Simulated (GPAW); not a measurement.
Entries from a set of simulations; values are calculated unless marked as measured.

```cif
data_sno
_symmetry_space_group_name_H-M 'P 1'
_symmetry_Int_Tables_number 1
_cell_length_a 3.7986
_cell_length_b 3.7986
_cell_length_c 23.2955
_cell_angle_alpha 90.000
_cell_angle_beta 90.000
_cell_angle_gamma 82.315
_cell_volume 333.13
loop_
_atom_site_label
_atom_site_type_symbol
_atom_site_fract_x
_atom_site_fract_y
_atom_site_fract_z
_atom_site_occupancy
Sn1 Sn 0.99645 0.99645 0.65715 1
O2 O 0.99652 0.49662 0.60725 1
O3 O 0.49661 0.99652 0.60725 1
Sn4 Sn 0.49616 0.49616 0.55725 1
Sn5 Sn 0.00391 0.00392 0.45039 1
O6 O 0.00354 0.50346 0.40043 1
O7 O 0.50346 0.00354 0.40043 1
Sn8 Sn 0.50381 0.50381 0.35042 1
_calc_subject 'Bilayer SnO: surface electronic structure'
_calc_method 'DFT, PBEsol, PAW datasets of GPAW, plane waves, scalar-relativistic'
_calc_program 'GPAW 26.7.0'
_calc_settings_of_one_run 'cutoff 500 eV, 8×8×1 k-mesh, Fermi-Dirac occupations, smearing width 0.02 eV, gpaw pw, DOS method Gaussian, spectral half width 0.15 eV, supercell matrix ([1, 0, 0], [0, 1, 0], [0, 0, 1]), weights of the smooth orbitals' Fourier coefficients, renormalised'
_calc_cost '3 runs, 36 min in all on 4 MPI ranks of Arm Neoverse V1, shared host (the runs of this entry)'
_calc_notes 'Spin–orbit coupling is left out, which matters for the heavy atoms here. The affinity uses the Kohn–Sham gap, which is too small, so the true affinity is lower and the true ionisation potential usually higher.'
_calc_ionisation_potential '4.57 eV'
_calc_electron_affinity_kohn_sham '3.77 eV'
```

[Logs are printed without paths, hosts, clocks, repeated set-up lines and the standing remarks that a program may print on its own settings, such as how far it seeks lower states.]

[Hosts, paths, dates, database ids (printed as entryN), source tags and the programs' standing remarks are cut or masked in the printed files.]

[Maps of the electrostatic potential energy from the unnamed code leave out the sawtooth potential of an applied field or a dipole correction, so their vacuum need not be flat; work functions include it.]
